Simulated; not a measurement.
# H_i (antibonding, by P) in BP (F-43m), charge −1

How does the lattice of BP (F-43m) respond to H_i (antibonding, by P) at charge −1, and which states lie at the filling edge? The model is a cell of 54 host atoms with 1 H put in.

Main program and level: unnamed code; plane-wave PAW DFT, r2SCAN; relaxation and single points of a defect supercell at fixed charge in a uniform background.

## 1. Starting point

The cell holds 55 atoms: 27 B, 27 P and 1 H. Cell: a = 9.912 Å, b = 9.912 Å, c = 9.912 Å, α = 60.0°, β = 60.0°, γ = 60.0°. It derives from BP (space group F-43m). Nearest the centre at fractional (0.189, 0.523, 0.523): H55 at 0.00 Å, P10 at 1.47 Å, B17 at 2.07 Å, B29 at 2.07 Å, B33 at 2.07 Å, P46 at 2.27 Å, P8 at 2.27 Å, P4 at 2.27 Å. The cell carries charge −1.

Structure file:

```xyz
55
Lattice="0.0000 7.0087 7.0087 7.0087 0.0000 7.0087 7.0087 7.0087 0.0000" Properties=species:S:1:pos:R:3 pbc="T T T"
B     0.0000    0.0000    0.0000
P     3.5043    3.5043    3.5043
B     2.3362    2.3362    0.0000
P     5.8406    5.8406    3.5043
B     4.6725    4.6725    0.0000
P     8.1768    8.1768    3.5043
B     2.3362    0.0000    2.3362
P     5.8406    3.5043    5.8406
B     4.6725    2.3362    2.3362
P     8.1768    5.8406    5.8406
B     7.0087    4.6725    2.3362
P    10.5130    8.1768    5.8406
B     4.6725    0.0000    4.6725
P     8.1768    3.5043    8.1768
B     7.0087    2.3362    4.6725
P    10.5130    5.8406    8.1768
B     9.3449    4.6725    4.6725
P    12.8493    8.1768    8.1768
B     0.0000    2.3362    2.3362
P     3.5043    5.8406    5.8406
B     2.3362    4.6725    2.3362
P     5.8406    8.1768    5.8406
B     4.6725    7.0087    2.3362
P     8.1768   10.5130    5.8406
B     2.3362    2.3362    4.6725
P     5.8406    5.8406    8.1768
B     4.6725    4.6725    4.6725
P     8.1768    8.1768    8.1768
B     7.0087    7.0087    4.6725
P    10.5130   10.5130    8.1768
B     4.6725    2.3362    7.0087
P     8.1768    5.8406   10.5130
B     7.0087    4.6725    7.0087
P    10.5130    8.1768   10.5130
B     9.3449    7.0087    7.0087
P    12.8493   10.5130   10.5130
B     0.0000    4.6725    4.6725
P     3.5043    8.1768    8.1768
B     2.3362    7.0087    4.6725
P     5.8406   10.5130    8.1768
B     4.6725    9.3449    4.6725
P     8.1768   12.8493    8.1768
B     2.3362    4.6725    7.0087
P     5.8406    8.1768   10.5130
B     4.6725    7.0087    7.0087
P     8.1768   10.5130   10.5130
B     7.0087    9.3449    7.0087
P    10.5130   12.8493   10.5130
B     4.6725    4.6725    9.3449
P     8.1768    8.1768   12.8493
B     7.0087    7.0087    9.3449
P    10.5130   10.5130   12.8493
B     9.3449    9.3449    9.3449
P    12.8493   12.8493   12.8493
H     7.3256    4.9894    4.9894
```

Screening for the image-charge correction: ε∞ = 9.31, ε0 = 9.42, computed on the host (DFPT, PBEsol, on the r2SCAN cell), and a cell off the functional's own equilibrium shifts the ionic part.

The relaxed host is scaled by +3.0 % along all axes; the dielectric constants are those of the unstrained host.

The cell's shortest repeat is 9.9 Å.

## 2. Relaxation, r2SCAN

Random displacements of about 0.05 Å break the site symmetry at the start, so that the relaxation can reach a distorted minimum if there is one. Forces are taken on a 2×2×2 shifted mesh. The cell holds 1 electron more than the neutral one, with a uniform background that keeps it neutral on the whole.

File qm1.relax/input.yaml:

```yaml
crystal:
  lattice:
    - [0.0, 2.33623097, 2.33623097]
    - [2.33623097, 0.0, 2.33623097]
    - [2.33623097, 2.33623097, 0.0]
  atoms:
    - { symbol: B, position: [0.0, 0.0, 0.0] }
    - { symbol: P, position: [0.75, 0.75, 0.75] }
  supercell: [3, 3, 3]
  defects:
    - { interstitial: { symbol: H, position: [0.189277, 0.522611, 0.522611] } }
total_charge: -1
basis:
  ecutwfc: 500
  xc_grid: 2
hamiltonian:
  xc: r2scan
  pseudopotentials: { kind: paw, paw: { folder: soft_1 } }
kpoints:
  mp_grid: { grid: [2, 2, 2], shift: [0.5, 0.5, 0.5] }
scf:
  occupations: { method: fixed }
  max_iter: 80
output:
  forces: true
  charged_corrections: { epsilon: 9.31, static_epsilon: 9.42 }
relax:
  f_tol: 0.02
  max_steps: 80
  random_displacement: { amplitude: 0.05, seed: 3115 }
checkpoint:
  write: "../qm1.relax.run"
  compress: false
  write_wavefunctions: true
  write_every: 100000
```

On the command line:

```console
> dft run input.yaml --threads 4 --pin off --max-ram 7536MiB --backend cpu --events-out ev --progress --plain --runs-dir out
```

Numbers of over 12 decimals in the logs are rounded to 6 here.

Output:

```text
[... repeated set-up lines and file paths are left out, and long positions are rounded to six places ...]
Engine: dft, x86_64-unknown-linux-gnu
Pseudopotentials: kind: paw
Pseudopotential: B, paw, valence charge 3, recommended cutoff 500 eV (meta_gga), soft_1/B.paw
Pseudopotential: P, paw, valence charge 5, recommended cutoff 500 eV (meta_gga), soft_1/P.paw
Pseudopotential: H, paw, valence charge 1, recommended cutoff 500 eV (meta_gga), soft_1/H.paw
Functional definition: r2SCAN
  parameter k0 = 0.174
  parameter k1 = 0.065
  parameter a1 = 4.9479
  exchange = r2scan_x(k0 = k0, k1 = k1, a1 = a1)
  correlation = r2scan_c
Crystal: 55 atoms, lattice volume = 688.559 Å³
Basis set: ecut = 500 eV, 17477 PW (Γ), exchange–correlation on 150×150×150 points (8 copies of the dense FFT grid, shifted against one another)
Bands: 164, of which v1, the nominal top of the filled ones, is band 109 counted from 1 (108 counted from 0)
Symmetry: 1 space group operations
k-points: 4 of 8 (time reversal used)
Non-local potential: B, projectors of the file, l = 0: 2, l = 1: 2, l = 2: 1
Non-local potential: P, projectors of the file, l = 0: 2, l = 1: 2, l = 2: 1
Non-local potential: H, projectors of the file, l = 0: 2, l = 1: 1
PAW form: soft (Blöchl's): semilocal exchange-correlation on the pseudo side does not see the compensation charge
PAW frozen core: B, regenerated for the run's functional (the file was generated under x = pbe(κ = 0.804, μ = 0.219515), c = pbe(β = 0.066725))
PAW frozen core: P, regenerated for the run's functional (the file was generated under x = pbe(κ = 0.804, μ = 0.219515), c = pbe(β = 0.066725))
PAW one-centre angular grid: B, 302 points (default); XC on 223 of its mesh's 2233 points in the sphere
PAW one-centre angular grid: P, 302 points (default); XC on 160 Gauss nodes
PAW one-centre angular grid: H, 302 points (default); XC on 160 Gauss nodes
Initial density: superposition of atomic densities (chi_scale 0.1, normalization cell, long waves kept (reshape's long-wave potential 0.01 eV rms))
Initial wavefunctions: pseudopotential atomic-orbital guess
Functional: x = r2scan, c = r2scan; τ floored in thin density (d = 2e-4 eV/Å³)
SCF iter   1: F=—  HF=-24758.834374 eV  |F-HF|=—  |Δ(HF+E_count)|=         —  Δρ=7.57e-2  dr2=4.32e1  dr2_τ=4.58e0  ethr=3.10e-3  ⟨swp⟩=5.5  Hψ=2409  notcnv=0  defer=203
preconditioner: auto → Resta (q_TF=auto, 2.252 Å⁻¹)  ε∞=4.5  [insulator: Δε(μ)=1.441 eV  Ē_g=11.163 eV  n_scr=136 (ndim 8)  ℏωp=20.9 eV  f_vac=0.000  ε∞_Penn≈4.5]
SCF iter   2: F=—  HF=-24751.368242 eV  |F-HF|=—  |Δ(HF+E_count)|=    7.47e0  Δρ=3.77e-2  dr2=9.06e0  dr2_τ=2.03e-1  ethr=3.10e-3  ⟨swp⟩=3.0  Hψ=1167  notcnv=0  defer=205
SCF iter   3: F=—  HF=-24750.725411 eV  |F-HF|=—  |Δ(HF+E_count)|=   6.43e-1  Δρ=8.27e-3  dr2=4.98e-1  dr2_τ=1.58e-2  ethr=3.10e-3  ⟨swp⟩=3.0  Hψ=930  notcnv=0  defer=196
SCF iter   4: F=—  HF=-24750.745114 eV  |F-HF|=—  |Δ(HF+E_count)|=   1.97e-2  Δρ=1.36e-3  dr2=1.29e-2  dr2_τ=6.25e-4  ethr=2.29e-4  ⟨swp⟩=3.0  Hψ=1132  notcnv=0  defer=212
SCF iter   5: F=—  HF=-24750.748345 eV  |F-HF|=—  |Δ(HF+E_count)|=   3.23e-3  Δρ=4.31e-4  dr2=2.38e-3  dr2_τ=9.10e-5  ethr=5.94e-6  ⟨swp⟩=4.2  Hψ=1202  notcnv=0  defer=212
SCF iter   6: F=—  HF=-24750.748170 eV  |F-HF|=—  |Δ(HF+E_count)|=   1.75e-4  Δρ=8.94e-5  dr2=6.91e-5  dr2_τ=4.26e-6  ethr=1.09e-6  ⟨swp⟩=3.0  Hψ=748  notcnv=0  defer=212
SCF iter   7: F=-24750.748180 eV  HF=-24750.748181 eV  |F-HF|=1.45e-6  |Δ(HF+E_count)|=   1.14e-5  Δρ=1.99e-5  dr2=3.20e-6  dr2_τ=1.69e-7  ethr=4.59e-9  ⟨swp⟩=6.0  Hψ=2338  notcnv=0
SCF 1 converged in 7 iterations: F = -24750.748180 eV  dr2 = 3.20e-6
  greatest PAW one-centre occupation: 0.762 electrons in one spin orbital (limit 2), on the P atom at site 3 (counted from 0), in its partial waves of l = 0
relax step   1: F+E_penalty+E_count = -24750.74817964 eV  Δ(F+E_penalty+E_count) = +0.000e0 eV  max|allowed force component| = 1.802e0 eV/Å  Δτ_max = 0.0000 Å  (7 SCF iters, dr2 threshold 1.00e-5 eV, accepted)
[... the SCF cycles and remarks between the steps are left out from here to the last step ...]
relax step   2: F+E_penalty+E_count = -24752.14600985 eV  Δ(F+E_penalty+E_count) = -1.398e0 eV  max|allowed force component| = 9.977e-1 eV/Å  Δτ_max = 0.1987 Å  (5 SCF iters, dr2 threshold 1.00e-4 eV, accepted)
relax step   3: F+E_penalty+E_count = -24752.57811426 eV  Δ(F+E_penalty+E_count) = -4.321e-1 eV  max|allowed force component| = 1.703e-1 eV/Å  Δτ_max = 0.2000 Å  (5 SCF iters, dr2 threshold 6.22e-5 eV, accepted)
relax step   4: F+E_penalty+E_count = -24752.62169221 eV  Δ(F+E_penalty+E_count) = -4.358e-2 eV  max|allowed force component| = 6.036e-2 eV/Å  Δτ_max = 0.1748 Å  (6 SCF iters, dr2 threshold 1.81e-6 eV, accepted)
relax step   5: F+E_penalty+E_count = -24752.62196475 eV  Δ(F+E_penalty+E_count) = -2.725e-4 eV  max|allowed force component| = 4.042e-2 eV/Å  Δτ_max = 0.0068 Å  (4 SCF iters, accepted)
relax step   6: F+E_penalty+E_count = -24752.62330443 eV  Δ(F+E_penalty+E_count) = -1.340e-3 eV  max|allowed force component| = 1.057e-2 eV/Å  Δτ_max = 0.0084 Å  (5 SCF iters, accepted)
SCF iter   1: F=—  HF=-24752.623308 eV  |F-HF|=—  |Δ(HF+E_count)|=         —  Δρ=4.33e-4  dr2=1.18e-3  dr2_τ=1.54e-4  ethr=5.09e-6  ⟨swp⟩=5.0  Hψ=1310  notcnv=0  defer=212
SCF iter   2: F=—  HF=-24752.623353 eV  |F-HF|=—  |Δ(HF+E_count)|=   4.57e-5  Δρ=2.44e-4  dr2=3.00e-4  dr2_τ=2.68e-6  ethr=5.41e-7  ⟨swp⟩=2.0  Hψ=823  notcnv=0  defer=211
SCF iter   3: F=—  HF=-24752.623330 eV  |F-HF|=—  |Δ(HF+E_count)|=   2.33e-5  Δρ=3.18e-5  dr2=6.66e-6  dr2_τ=3.58e-7  ethr=1.38e-7  ⟨swp⟩=2.8  Hψ=765  notcnv=0  defer=205
SCF iter   4: F=—  HF=-24752.623134 eV  |F-HF|=—  |Δ(HF+E_count)|=   1.96e-4  Δρ=7.98e-6  dr2=2.88e-7  dr2_τ=1.83e-8  ethr=3.06e-9  ⟨swp⟩=3.0  Hψ=906  notcnv=0  defer=205
SCF iter   5: F=-24752.623134 eV  HF=-24752.623134 eV  |F-HF|=2.22e-9  |Δ(HF+E_count)|=   2.71e-7  Δρ=1.90e-6  dr2=2.56e-8  dr2_τ=1.87e-9  ethr=4.59e-11  ⟨swp⟩=5.8  Hψ=2047  notcnv=0
SCF 7 converged in 5 iterations: F = -24752.623134 eV  dr2 = 2.56e-8
relax step   7: F+E_penalty+E_count = -24752.62313445 eV  Δ(F+E_penalty+E_count) = +1.700e-4 eV  max|allowed force component| = 1.832e-2 eV/Å  Δτ_max = 0.0203 Å  (5 SCF iters, accepted)
NSCF: frozen V_eff on 4 k-points
the band table was solved once a step of the walk had ended and its energy, with any forces and stress, was formed, with the checks that follow a solve (3907 applications of the Hamiltonian). They found nothing against the state; [...]
iter 1 solved again at ethr=1.18e-11 eV; its pass at ethr=3.10e-3 eV (dr2=2.57e-8 eV) is discarded
SCF iter   1: F=—  HF=-24752.623134 eV  |F-HF|=—  |Δ(HF+E_count)|=         —  Δρ=1.90e-6  dr2=2.57e-8  dr2_τ=1.87e-9  ethr=1.18e-11  ⟨swp⟩=1.0  Hψ=1828  notcnv=0
SCF iter   2: F=-24752.623134 eV  HF=-24752.623134 eV  |F-HF|=4.95e-9  |Δ(HF+E_count)|=   5.76e-9  Δρ=1.07e-6  dr2=5.98e-9  dr2_τ=1.79e-10  ethr=1.18e-11  ⟨swp⟩=4.0  Hψ=1552  notcnv=0
SCF 8 converged in 2 iterations: F = -24752.623134 eV  dr2 = 5.98e-9
NSCF: frozen V_eff on 4 k-points
the band table was solved once a step of the walk had ended and its energy, with any forces and stress, was formed, with the checks that follow a solve (2480 applications of the Hamiltonian). They found nothing against the state; [...]
SCF converged after 2 iterations
Free energy (F): -24752.623134 eV
Harris-Foulkes:  -24752.623134 eV  (|F-HF|=4.95e-9)
Internal energy: -24752.623134 eV  (E = F + TS)
E sigma→0 (E₀):  -24752.623134 eV
Fermi energy:    8.624244 eV
--- Per-component energies (eV) ---
  E_band       = 348.020620
  E_kinetic    = 3176.494031
  E_local      = -1809.470648  (includes V_loc(G=0)·N_el)
  E_nonlocal   = 1044.084971
  E_hartree    = 496.476358
  E_xc         = -2721.322589
  E_vxc        = -2916.534195  (∫ρ·V_xc dr)
  E_paw        = -17427.453895  (= ΣΔE_a)
  E_vpaw       = -272.427586  (= ΣTr[D̂ρ^β])
  E_aug_tail   = -0.000067  (compensation charges beyond the density's cutoff)
  E_vtau       = 132.921322  (kinetic-family band-sum trace: ∫τ·v_τ [+ j·A + Jᵃ·Aᵃ] dr)
  E_ewald      = -7508.480616
  E_core_change = -2.950681  (= ΣΔE_core)
  E_smearing   = -0.000000  (= −TS)
  E_closure    = 0.000000  (closes the sum)
  E_deformation_potential = -14.912812  (in the stress; not in F)
  Σ components = -24752.623134   (vs F -24752.623134, Δ=0.00e0)
--- Forces (eV/Å), atoms counted from 1 ---
  atom   1  B     -0.00071305     0.00241077    -0.00326948
  atom   2  P      0.00327067    -0.00288379    -0.00025563
  [... 1 atom left out ...]
  atom   4  P     -0.00248872    -0.00127431    -0.00216794
  [... 3 atoms left out ...]
  atom   8  P     -0.00064879    -0.00573924    -0.00099049
  [... 1 atom left out ...]
  atom  10  P     -0.00396541    -0.00972947    -0.00551958
  atom  11  B      0.00254437     0.00549842    -0.00005225
  [... 3 atoms left out ...]
  atom  15  B      0.00083288     0.00047339     0.00390057
  [... 1 atom left out ...]
  atom  17  B     -0.00317884     0.00295771     0.00068934
  [... 11 atoms left out ...]
  atom  29  B     -0.00237060    -0.00391681    -0.00253030
  [... 3 atoms left out ...]
  atom  33  B     -0.00107318     0.00221405    -0.00580528
  [... 12 atoms left out ...]
  atom  46  P     -0.00216496    -0.00251449    -0.00174662
  [... 8 atoms left out ...]
  atom  55  H      0.01796049     0.01641667     0.01835299
  max |Σ_I F_I| component: 1.76e-3 eV/Å
--- Charged-cell corrections in eV (Makov–Payne, q = -1.000 e, ε = 9.420) ---
  F (periodic)     = -24752.623134  (uncorrected; the corrections below are reported, never added to it)
  E_corr1          = +0.249994  (monopole, q²α_M/2εL)
  F Makov-Payne    = -24752.373140  (F + E_corr1; no measured alignment; for a localised charge, not one spread in a band: unchecked)
  no potential alignment in this run, which stands beside a crystal: run the host's input off dft write-host-input, and read the two finished runs by dft place-levels (neither reads a slab, a wire or a sheet, whose cell leaves a vacuum)
--- Band table (eV) ---
  k-point 0: bands = ["-7.3520", "-6.4013", "-5.8415", "-5.7676", [... 156 left out ...] "14.3026", "14.3031", "14.8476", "15.1724"]
  k-point 1: bands = ["-7.0294", "-6.7105", "-6.3857", "-6.0995", [... 156 left out ...] "14.2030", "14.2966", "14.3129", "14.3351"]
  [... further k-points left out ...]
--- Relaxed structure (7 steps of the walk, 7 accepted, 0 SCFs on fresh bases) ---
  F+E_penalty+E_count = -24752.62313445 eV   max|allowed force component| = 1.832e-2 eV/Å
  atoms:
    - { symbol: B, position: [0.000784, 0.001092, 0.000615] }
    - { symbol: P, position: [0.251320, 0.250595, 0.250145] }
    [... 1 atom left out ...]
    - { symbol: P, position: [0.248349, 0.257397, 0.581701] }
    [... 3 atoms left out ...]
    - { symbol: P, position: [0.248383, 0.582167, 0.256864] }
    [... 1 atom left out ...]
    - { symbol: P, position: [0.248579, 0.582360, 0.581936] }
    - { symbol: B, position: [-0.001147, 0.332701, 0.668995] }
    [... 3 atoms left out ...]
    - { symbol: B, position: [-0.001134, 0.669439, 0.332264] }
    [... 1 atom left out ...]
    - { symbol: B, position: [-0.000975, 0.669174, 0.668731] }
    [... 11 atoms left out ...]
    - { symbol: B, position: [0.335391, 0.332860, 0.668744] }
    [... 3 atoms left out ...]
    - { symbol: B, position: [0.335376, 0.669185, 0.332391] }
    [... 12 atoms left out ...]
    - { symbol: P, position: [0.923462, 0.582189, 0.581754] }
    [... 8 atoms left out ...]
    - { symbol: H, position: [0.166304, 0.499953, 0.499644] }
```

It took 69 s on 4 threads of Intel Xeon 6975P-C (Granite Rapids), shared host; peak memory 3.3 GiB.

The steps of the relaxation:

| step | energy less that of the first step (eV) | largest force component (eV/Å) |
| --- | --- | --- |
| 1 | 0.0000 | 1.8022 |
| 2 | -1.3978 | 0.9977 |
| 3 | -1.8299 | 0.1703 |
| 4 | -1.8735 | 0.0604 |
| 5 | -1.8738 | 0.0404 |
| 6 | -1.8751 | 0.0106 |
| 7 | -1.8750 | 0.0183 |

The atoms that moved most (Å, from the sites as typed, ahead of the random displacement, the mean shift of all atoms taken out):

| atom | dx | dy | dz | length |
| --- | --- | --- | --- | --- |
| H55 | -0.324 | -0.323 | -0.324 | 0.561 |
| P4 | 0.036 | -0.024 | 0.036 | 0.056 |
| P8 | 0.035 | 0.036 | -0.024 | 0.056 |
| P46 | -0.024 | 0.035 | 0.035 | 0.055 |
| P10 | -0.021 | -0.021 | -0.021 | 0.036 |
| B29 | 0.007 | 0.028 | 0.007 | 0.029 |
| B33 | 0.007 | 0.007 | 0.028 | 0.029 |
| B17 | 0.028 | 0.007 | 0.006 | 0.029 |

The largest force component ends at 0.0183 eV/Å, within the tolerance of 0.02 eV/Å. The energy fell by 1.87 eV, counted from the randomly displaced start.

Neighbours of H55 at the end:

| atom | distance (Å) |
| --- | --- |
| P4 | 1.963 |
| P8 | 1.965 |
| P46 | 1.965 |
| P10 | 1.999 |
| B27 | 2.346 |
| B11 | 2.346 |
| B15 | 2.347 |
| B29 | 2.370 |
| B33 | 2.371 |
| B17 | 2.371 |

(Continued in part 2 of 2.)

[Logs are printed without paths, hosts, clocks, repeated set-up lines and the standing remarks that a program may print on its own settings, such as how far it seeks lower states.]

[Hosts, paths, dates, database ids (printed as entryN), source tags and the programs' standing remarks are cut or masked in the printed files.]

[A defect's name tells the site on which it was built; relaxed atoms can leave that site.]

[For some hosts the program warned that the k-mesh of the response run may be too coarse for force constants and the static dielectric constant; such warnings are not shown here.]
